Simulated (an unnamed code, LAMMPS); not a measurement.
# Hybrid functionals on glassy 56SiO2-26Al2O3-18BaO (mol %) (114 atoms)

Aim: see how levels and forces of glassy 56SiO2-26Al2O3-18BaO (mol %) (114 atoms) change from semilocal to hybrid functionals, and at what cost.

Program: the unnamed code. Level of theory: Kohn-Sham DFT, PBE, PAW (set soft_2), plane waves. Results are calculated unless marked as measured.

This is a report of a sequence of runs, with most program output left out.

### 1. The structure

The cell holds 114 atoms: 19 Si, 18 Al, 6 Ba and 71 O. Its edges and angles: a = 11.541 Å, b = 11.541 Å, c = 11.541 Å, α = 90.0°, β = 90.0°, γ = 90.0°. 114 atoms (19 Si, 18 Al, 6 Ba, 71 O) placed at random at 3.09 g/cm³, melted at 4000 K for 10 ps at fixed volume with the Morse and Coulomb pair potential with partial charges (Pedone, Malavasi, Menziani, Cormack and Segre, J. Phys. Chem. B 110, 11780 (2006)). Quenched from 4000 K to 300 K at 20 K/ps and fixed volume, held 10 ps at zero pressure, then minimised at fixed cell.

Limits known from the start: The quench rate of 20 K/ps is many orders above laboratory rates, so the cell is likely richer in defects and strain than a real sample. The starting topology of bonds comes from the classical model, and needn't be the one that DFT or experiment would give. The Brillouin zone is sampled at Γ only, in a cell whose shortest periodic width is 12 Å. No spin–orbit coupling is included, so levels derived from the heavy atoms are approximate.

### 2. The classical run that made the cell

A classical potential supplies the starting structure, since it reaches far longer times than DFT.

This step: classical MD, Morse and Coulomb pair potential with partial charges (Pedone, Malavasi, Menziani, Cormack and Segre, J. Phys. Chem. B 110, 11780 (2006)) (LAMMPS 22 Jul 2025 - Update 4).

File in.lmp:

```
# melt-quench of Si19Al18Ba6O71
units metal
atom_style charge
boundary p p p
region box block 0 11.6934 0 11.6934 0 11.6934
create_box 4 box
mass 1 28.0850   # Si
mass 2 26.9815   # Al
mass 3 137.3270   # Ba
mass 4 15.9990   # O
create_atoms 1 random 19 64069 NULL overlap 1.5 maxtry 2000
create_atoms 2 random 18 64076 NULL overlap 1.5 maxtry 2000
create_atoms 3 random 6 64083 NULL overlap 1.5 maxtry 2000
create_atoms 4 random 71 64090 NULL overlap 1.5 maxtry 2000
pair_style hybrid/overlay pedone 5.5 coul/long 8.0
pair_coeff * * coul/long
pair_coeff 1 4 pedone 0.340554 2.006700 2.100000 1   # Si-O
pair_coeff 2 4 pedone 0.361581 1.900442 2.164818 0.9   # Al-O
pair_coeff 3 4 pedone 0.065011 1.547596 3.393410 5   # Ba-O
pair_coeff 4 4 pedone 0.042395 1.379316 3.618701 22   # O-O
set type 1 charge 2.4
set type 2 charge 1.8
set type 3 charge 1.2
set type 4 charge -1.2
kspace_style pppm 1.0e-4
neigh_modify delay 0 every 1 check yes
thermo_style custom step time temp pe press density
thermo_modify norm yes
timestep 0.002
thermo 100
min_style cg
minimize 1e-4 1e-4 200 2000
reset_timestep 0
velocity all create 4000 64070 mom yes dist gaussian
# [... 14 lines left out ...]
thermo 1666
fix md all npt temp 300 300 0.2 iso 0 0 2
run 5000 post no
unfix md
thermo 100
min_style cg
minimize 0 1e-3 2000 20000
write_dump all custom glass.dump id type xs ys zs modify sort id
```

Run with:

```sh
lmp -in in.lmp -log none -nocite
```

### 3. Plane-wave single point

This run is the reference for what follows, at a cutoff of 420 eV.

File input.yaml:

```yaml
crystal:
  lattice:
    - [11.54074, 0.0, 0.0]
    - [0.0, 11.54074, 0.0]
    - [0.0, 0.0, 11.54074]
  atoms:
    - { symbol: Si, position: [0.40138, 0.95418, 0.17146] }
    - { symbol: Si, position: [0.11097, 0.28009, 0.63142] }
    - { symbol: Si, position: [0.24205, 0.5205, 0.67264] }
    - { symbol: Si, position: [0.65291, 0.69578, 0.1704] }
    - { symbol: Si, position: [0.08679, 0.38684, 0.02089] }
    - { symbol: Si, position: [0.89431, 0.71939, 0.46724] }
    - { symbol: Si, position: [0.31809, 0.41135, 0.29393] }
    - { symbol: Si, position: [0.18729, 0.63058, 0.08313] }
    - { symbol: Si, position: [0.22303, 0.15423, 0.22005] }
    - { symbol: Si, position: [0.97849, 0.93275, 0.79387] }
    - { symbol: Si, position: [0.54341, 0.74658, 0.77439] }
    - { symbol: Si, position: [0.83142, 0.17769, 0.43061] }
    - { symbol: Si, position: [0.85724, 0.08315, 0.97972] }
    - { symbol: Si, position: [0.1359, 0.8391, 0.51617] }
    - { symbol: Si, position: [0.671, 0.30544, 0.8319] }
    - { symbol: Si, position: [0.69242, 0.44156, 0.21182] }
    - { symbol: Si, position: [0.48112, 0.4886, 0.81243] }
    - { symbol: Si, position: [0.48008, 0.7719, 0.34626] }
    - { symbol: Si, position: [0.22403, 0.06623, 0.75086] }
    - { symbol: Al, position: [0.31153, 0.83176, 0.71201] }
    - { symbol: Al, position: [0.92013, 0.32052, 0.83477] }
    - { symbol: Al, position: [0.24894, 0.65439, 0.34622] }
    - { symbol: Al, position: [0.56646, 0.95214, 0.50172] }
    - { symbol: Al, position: [0.65527, 0.18893, 0.59884] }
    - { symbol: Al, position: [0.54601, 0.42027, 0.45113] }
    - { symbol: Al, position: [0.79864, 0.9386, 0.37422] }
    - { symbol: Al, position: [0.4281, 0.65389, 0.54125] }
    - { symbol: Al, position: [0.12918, 0.71712, 0.83719] }
    - { symbol: Al, position: [0.27485, 0.20737, 0.97879] }
    - { symbol: Al, position: [0.61654, 0.09076, 0.28613] }
    - { symbol: Al, position: [0.68002, 0.94133, 0.1064] }
    - { symbol: Al, position: [0.44832, 0.53519, 0.08095] }
    - { symbol: Al, position: [0.54519, 0.27897, 0.07869] }
    - { symbol: Al, position: [0.05671, 0.09055, 0.43466] }
    - { symbol: Al, position: [0.76343, 0.86124, 0.63791] }
    - { symbol: Al, position: [0.89835, 0.25274, 0.17571] }
    - { symbol: Al, position: [0.3595, 0.78727, 0.97023] }
    - { symbol: Ba, position: [0.52382, 0.05042, 0.86423] }
    - { symbol: Ba, position: [0.75926, 0.48314, 0.59325] }
    - { symbol: Ba, position: [0.85629, 0.6207, 0.94704] }
    - { symbol: Ba, position: [0.0203, 0.4298, 0.33952] }
    - { symbol: Ba, position: [0.37118, 0.16372, 0.48797] }
    - { symbol: Ba, position: [0.07787, 0.91727, 0.12912] }
    - { symbol: O, position: [0.25801, 0.28282, 0.26554] }
    - { symbol: O, position: [0.73374, 0.02089, 0.99276] }
    - { symbol: O, position: [0.41806, 0.38344, 0.38346] }
    - { symbol: O, position: [0.70467, 0.14178, 0.39635] }
    - { symbol: O, position: [0.98476, 0.41744, 0.93194] }
    - { symbol: O, position: [0.00944, 0.29556, 0.71982] }
    - { symbol: O, position: [0.56303, 0.0639, 0.59761] }
    - { symbol: O, position: [0.94088, 0.98158, 0.9235] }
    - { symbol: O, position: [0.1814, 0.68241, 0.20943] }
    - { symbol: O, position: [0.49568, 0.81557, 0.4783] }
    - { symbol: O, position: [0.31465, 0.65682, 0.03268] }
    - { symbol: O, position: [0.89232, 0.11824, 0.11056] }
    - { symbol: O, position: [0.02522, 0.31907, 0.12701] }
    - { symbol: O, position: [0.53589, 0.65496, 0.10863] }
    - { symbol: O, position: [0.13684, 0.50344, 0.07832] }
    - { symbol: O, position: [0.00706, 0.79741, 0.80829] }
    - { symbol: O, position: [0.53438, 0.55079, 0.53263] }
    - { symbol: O, position: [0.43271, 0.7464, 0.68229] }
    - { symbol: O, position: [0.10318, 0.70035, 0.99324] }
    - { symbol: O, position: [0.80782, 0.72956, 0.57799] }
    - { symbol: O, position: [0.8801, 0.19517, 0.90572] }
    - { symbol: O, position: [0.5318, 0.96982, 0.12394] }
    - { symbol: O, position: [0.33258, 0.06211, 0.22845] }
    - { symbol: O, position: [0.21044, 0.77995, 0.4172] }
    - { symbol: O, position: [0.16186, 0.59165, 0.76232] }
    - { symbol: O, position: [0.65843, 0.43565, 0.34585] }
    - { symbol: O, position: [0.72912, 0.57952, 0.18178] }
    - { symbol: O, position: [0.78371, 0.38667, 0.81298] }
    - { symbol: O, position: [0.36412, 0.49124, 0.7398] }
    - { symbol: O, position: [0.63837, 0.26968, 0.95875] }
    - { symbol: O, position: [0.89386, 0.24309, 0.32992] }
    - { symbol: O, position: [0.12813, 0.97776, 0.49915] }
    - { symbol: O, position: [0.27867, 0.10887, 0.86812] }
    - { symbol: O, position: [0.19178, 0.14238, 0.0895] }
    - { symbol: O, position: [0.41126, 0.23316, 0.03052] }
    [... 30 atom lines left out ...]
    - { symbol: O, position: [0.40361, 0.65866, 0.37056] }
    - { symbol: O, position: [0.09828, 0.00364, 0.76526] }
    - { symbol: O, position: [0.26228, 0.79534, 0.8501] }
    - { symbol: O, position: [0.20494, 0.18047, 0.67165] }
    - { symbol: O, position: [0.85798, 0.80417, 0.36066] }
    - { symbol: O, position: [0.60453, 0.74637, 0.29155] }
kpoints:
  mp_grid: { grid: [1, 1, 1] }
hamiltonian:
  xc: pbe
scf:
  occupations: { method: fermi_dirac, width: 0.025 }
output:
  forces: true
  stress: true
  populations: true
  dos:
    method: { smearing: { sigma: 0.08 } }
    de: 0.1
    projected: { site_lists: { Al: [Al], Ba: [Ba], O: [O], Si: [Si] } }
  eigenvalues: true
  write_density: true
  write_potential: true
  volumetric_format: npy
```

Run with:

```sh
dft run input.yaml --threads 4 --pin off --max-ram 8192MiB --backend cpu --events-out ev --progress --plain --runs-dir out
```

The job ended after 14 s (4 threads of Intel Xeon 6975P-C (Granite Rapids), shared host; peak memory 2.2 GiB; 51 s of CPU time).

Read from the output:

```
free energy                                      : -97883.5277 eV
free energy per atom                             : -858.6274 eV/atom
SCF cycles                                       : 9
pressure                                         : 7.614 GPa
r.m.s. force component                           : 0.7799 eV/Å
longest force                                    : 3.313 eV/Å
Fermi energy                                     : 6.459 eV
gap (highest filled to lowest empty level) : 3.029 eV
spilling of the projection                       : 0.01179
```

The r.m.s. force component of 0.78 eV/Å and the pressure of 7.6 GPa set the scale for the differences below.

### 4. Functional HSE06

HSE06 mixes in a quarter of exact exchange at short range, which counters self-interaction, at a higher cost.

This step: Kohn-Sham DFT, HSE06, PAW (set soft_2), plane waves (unnamed code).

Changes to input.yaml since step 3:

```diff
@@ -10,3 +10,3 @@
 hamiltonian:
-  xc: pbe
+  xc: hse06
 scf:
@@ -22,4 +22 @@
   eigenvalues: true
-  write_density: true
-  write_potential: true
-  volumetric_format: npy
```

The job ended after 3.9 min (4 threads; peak memory 5.5 GiB).

The program notes that the exchange threshold is loose for the stress and the SCF threshold is loose for the stress.

Forces differ from the reference by 154 meV/Å r.m.s., 20 % of their size; the pressure by -4.4 GPa and the gap by +1.5 eV. It took 3.9 min and 16 cycles; the reference's time can't be set against it, since the two runs asked for unlike analyses.

Numbers from this run:

```
free energy                                      : -97924.5357 eV
free energy per atom                             : -858.9872 eV/atom
SCF cycles                                       : 16
pressure                                         : 3.176 GPa
r.m.s. force component                           : 0.6862 eV/Å
longest force                                    : 2.767 eV/Å
Fermi energy                                     : 6.002 eV
gap (highest filled to lowest empty level) : 4.526 eV
spilling of the projection                       : 0.01176
```

Length of the force by element and coordination:

```csv
element,coordination,atoms,mean length of the force (eV/Å),spread,least,most
Al,all,18,0.916,0.348,0.423,1.46
Al,4,16,0.915,0.340,0.423,1.46
Al,5,2,0.930,0.408,0.522,1.34
Ba,all,6,0.655,0.0804,0.514,0.755
Ba,6,1,0.634,0,0.634,0.634
Ba,7,1,0.659,0,0.659,0.659
Ba,8,3,0.707,0.0586,0.625,0.755
Ba,10,1,0.514,0,0.514,0.514
O,all,71,1.12,0.472,0.380,2.77
O,2,22,0.859,0.297,0.380,1.47
O,3,43,1.23,0.499,0.504,2.77
O,4,6,1.20,0.427,0.478,1.64
Si,all,19,1.29,0.541,0.620,2.71
```

Löwdin charges by element and coordination (they lack the spilled electrons, 0.064 e an atom on average):

```csv
element,coordination,atoms,mean charge (e),spread,least,most
Al,all,18,1.38,0.0342,1.29,1.42
Al,4,16,1.38,0.0357,1.29,1.42
Al,5,2,1.40,0.0048,1.39,1.40
Ba,all,6,1.93,0.0156,1.91,1.95
Ba,6,1,1.91,0,1.91,1.91
Ba,7,1,1.91,0,1.91,1.91
Ba,8,3,1.94,0.0093,1.93,1.95
Ba,10,1,1.94,0,1.94,1.94
O,all,71,-0.889,0.047,-1.07,-0.811
O,2,22,-0.865,0.0299,-0.932,-0.811
O,3,43,-0.896,0.0468,-1.07,-0.824
O,4,6,-0.936,0.0502,-0.986,-0.840
Si,all,19,1.79,0.026,1.74,1.84
```

Density of states as counts of states in windows of 1 eV (from the Fermi level), total and the larger projections:

```csv
from (eV),to (eV),total,O p,Ba p
-18,-16,0.0,0.0,0.0
-16,-15,10.4,0.1,10.2
-15,-14,16.0,0.4,15.3
-14,-13,9.5,0.5,8.8
-13,-12,4.2,2.8,0.0
-12,-11,11.0,7.6,0.0
-11,-10,13.3,9.5,0.1
-10,-9,26.7,20.2,0.1
-9,-8,40.3,31.4,0.1
-8,-7,44.5,35.9,0.1
-7,-6,61.0,52.7,0.2
-6,-5,73.7,67.5,0.3
-5,-4,75.8,71.6,0.2
-4,-3,60.2,57.7,0.1
-3,-2,15.3,14.7,0.0
-2,2,0.0,0.0,0.0
2,3,2.6,0.1,0.0
3,4,13.6,0.5,0.0
4,5,24.5,1.0,0.0
```

The curve was stored every 0.100 eV, coarse against its broadening of 0.08 eV, so these counts are rough.

Between -26 and -18 eV lie 142 more states.

The levels nearest the highest filled one (over half full), pooled over k-points and spins:

```csv
level less the highest filled one (eV),occupation
-0.690,2
-0.681,2
-0.671,2
-0.622,2
-0.312,2
0,2
4.53,0
5.26,0
5.32,0
5.38,0
5.83,0
5.91,0
```

### 5. Functional r2SCAN (500 eV)

The meta-GGA r2SCAN uses the kinetic energy density as well as the density and its gradient. Besides, the cutoff goes from 420 to 500 eV.

This step: Kohn-Sham DFT, r2SCAN, PAW (set soft_2), plane waves (unnamed code).

Changes to input.yaml since step 4:

```diff
@@ -10,3 +10,3 @@
 hamiltonian:
-  xc: hse06
+  xc: r2scan
 scf:
```

Wall time 33 s (4 threads); peak memory 4.6 GiB; 2.1 min of CPU time.

Forces differ from the reference by 131 meV/Å r.m.s., 17 % of their size; the pressure by -4.4 GPa and the gap by +0.49 eV. It took 33 s and 9 cycles; the reference's time can't be set against it, since the two runs asked for unlike analyses.

### 6. Functional LDA

LDA has no gradient correction and tends to overbind.

This step: Kohn-Sham DFT, LDA, PAW (set soft_2), plane waves (unnamed code).

Changes to input.yaml since step 5:

```diff
@@ -10,3 +10,3 @@
 hamiltonian:
-  xc: r2scan
+  xc: lda
 scf:
```

Wall time 12 s (4 threads); peak memory 2.1 GiB; 46 s of CPU time.

Forces differ from the reference by 151 meV/Å r.m.s., 19 % of their size; the pressure by -7.3 GPa and the gap by -0.15 eV.

### 7. Functional PBE0

PBE0 mixes in a quarter of exact exchange at all ranges.

This step: Kohn-Sham DFT, PBE0, PAW (set soft_2), plane waves (unnamed code).

Changes to input.yaml since step 6:

```diff
@@ -10,3 +10,3 @@
 hamiltonian:
-  xc: lda
+  xc: pbe0
 scf:
```

Run time: 3.7 min. Hardware: 4 threads; peak memory 5.5 GiB; 14 min of CPU time.

Forces differ from the reference by 157 meV/Å r.m.s., 20 % of their size; the pressure by -4.5 GPa and the gap by +2.3 eV. It took 3.7 min and 16 cycles; the reference's time can't be set against it, since the two runs asked for unlike analyses.

### 8. Functional PBEsol

PBEsol restores the gradient expansion of exchange for slowly varying densities and usually gives shorter bonds in solids than PBE.

This step: Kohn-Sham DFT, PBEsol, PAW (set soft_2), plane waves (unnamed code).

Changes to input.yaml since step 7:

```diff
@@ -10,3 +10,3 @@
 hamiltonian:
-  xc: pbe0
+  xc: pbesol
 scf:
```

Wall time 14 s (4 threads); peak memory 2.2 GiB.

Forces differ from the reference by 47 meV/Å r.m.s., 6.1 % of their size; the pressure by -3.1 GPa.

### 9. Functional B3LYP

B3LYP mixes in a fifth of exact exchange at all ranges, with LYP correlation.

This step: Kohn-Sham DFT, B3LYP, PAW (set soft_2), plane waves (unnamed code).

Changes to input.yaml since step 8:

```diff
@@ -10,3 +10,3 @@
 hamiltonian:
-  xc: pbesol
+  xc: b3lyp
 scf:
```

The job ended after 3.6 min (4 threads; peak memory 5.5 GiB).

Forces differ from the reference by 153 meV/Å r.m.s., 20 % of their size; the pressure by -2.6 GPa and the gap by +1.8 eV. It took 3.6 min and 17 cycles; the reference's time can't be set against it, since the two runs asked for unlike analyses.

### 10. The ladder side by side

Differences are against the plane-wave reference (Kohn-Sham DFT, PBE, PAW (set soft_2), plane waves), whose r.m.s. force component is 0.780 eV/Å. Times are for 4 threads of Intel Xeon 6975P-C (Granite Rapids), shared host. The reference's time includes grids, which some other runs skip.

```csv
run,"Δ force, r.m.s. (meV/Å)",share of r.m.s. force (%),Δ pressure (GPa),Δ gap (eV),cycles,time,host memory (GiB)
reference,-,-,-,-,9,14 s,2.2
functional HSE06,154,19.8,-4.44,1.50,16,3.9 min,5.5
functional r2SCAN (500 eV),131,16.8,-4.41,0.490,9,33 s,4.6
functional LDA,151,19.4,-7.35,-0.149,10,12 s,2.1
functional PBE0,157,20.1,-4.54,2.27,16,3.7 min,5.5
functional PBEsol,47.4,6.08,-3.07,0.0022,10,14 s,2.2
functional B3LYP,153,19.6,-2.62,1.78,17,3.6 min,5.5
```

(Continued in part 2 of 2.)

[Logs are printed without paths, hosts, clocks, repeated set-up lines and the standing remarks that a program may print on its own settings, such as how far it seeks lower states.]

[Hosts, paths, dates, database ids (printed as entryN), source tags and the programs' standing remarks are cut or masked in the printed files.]
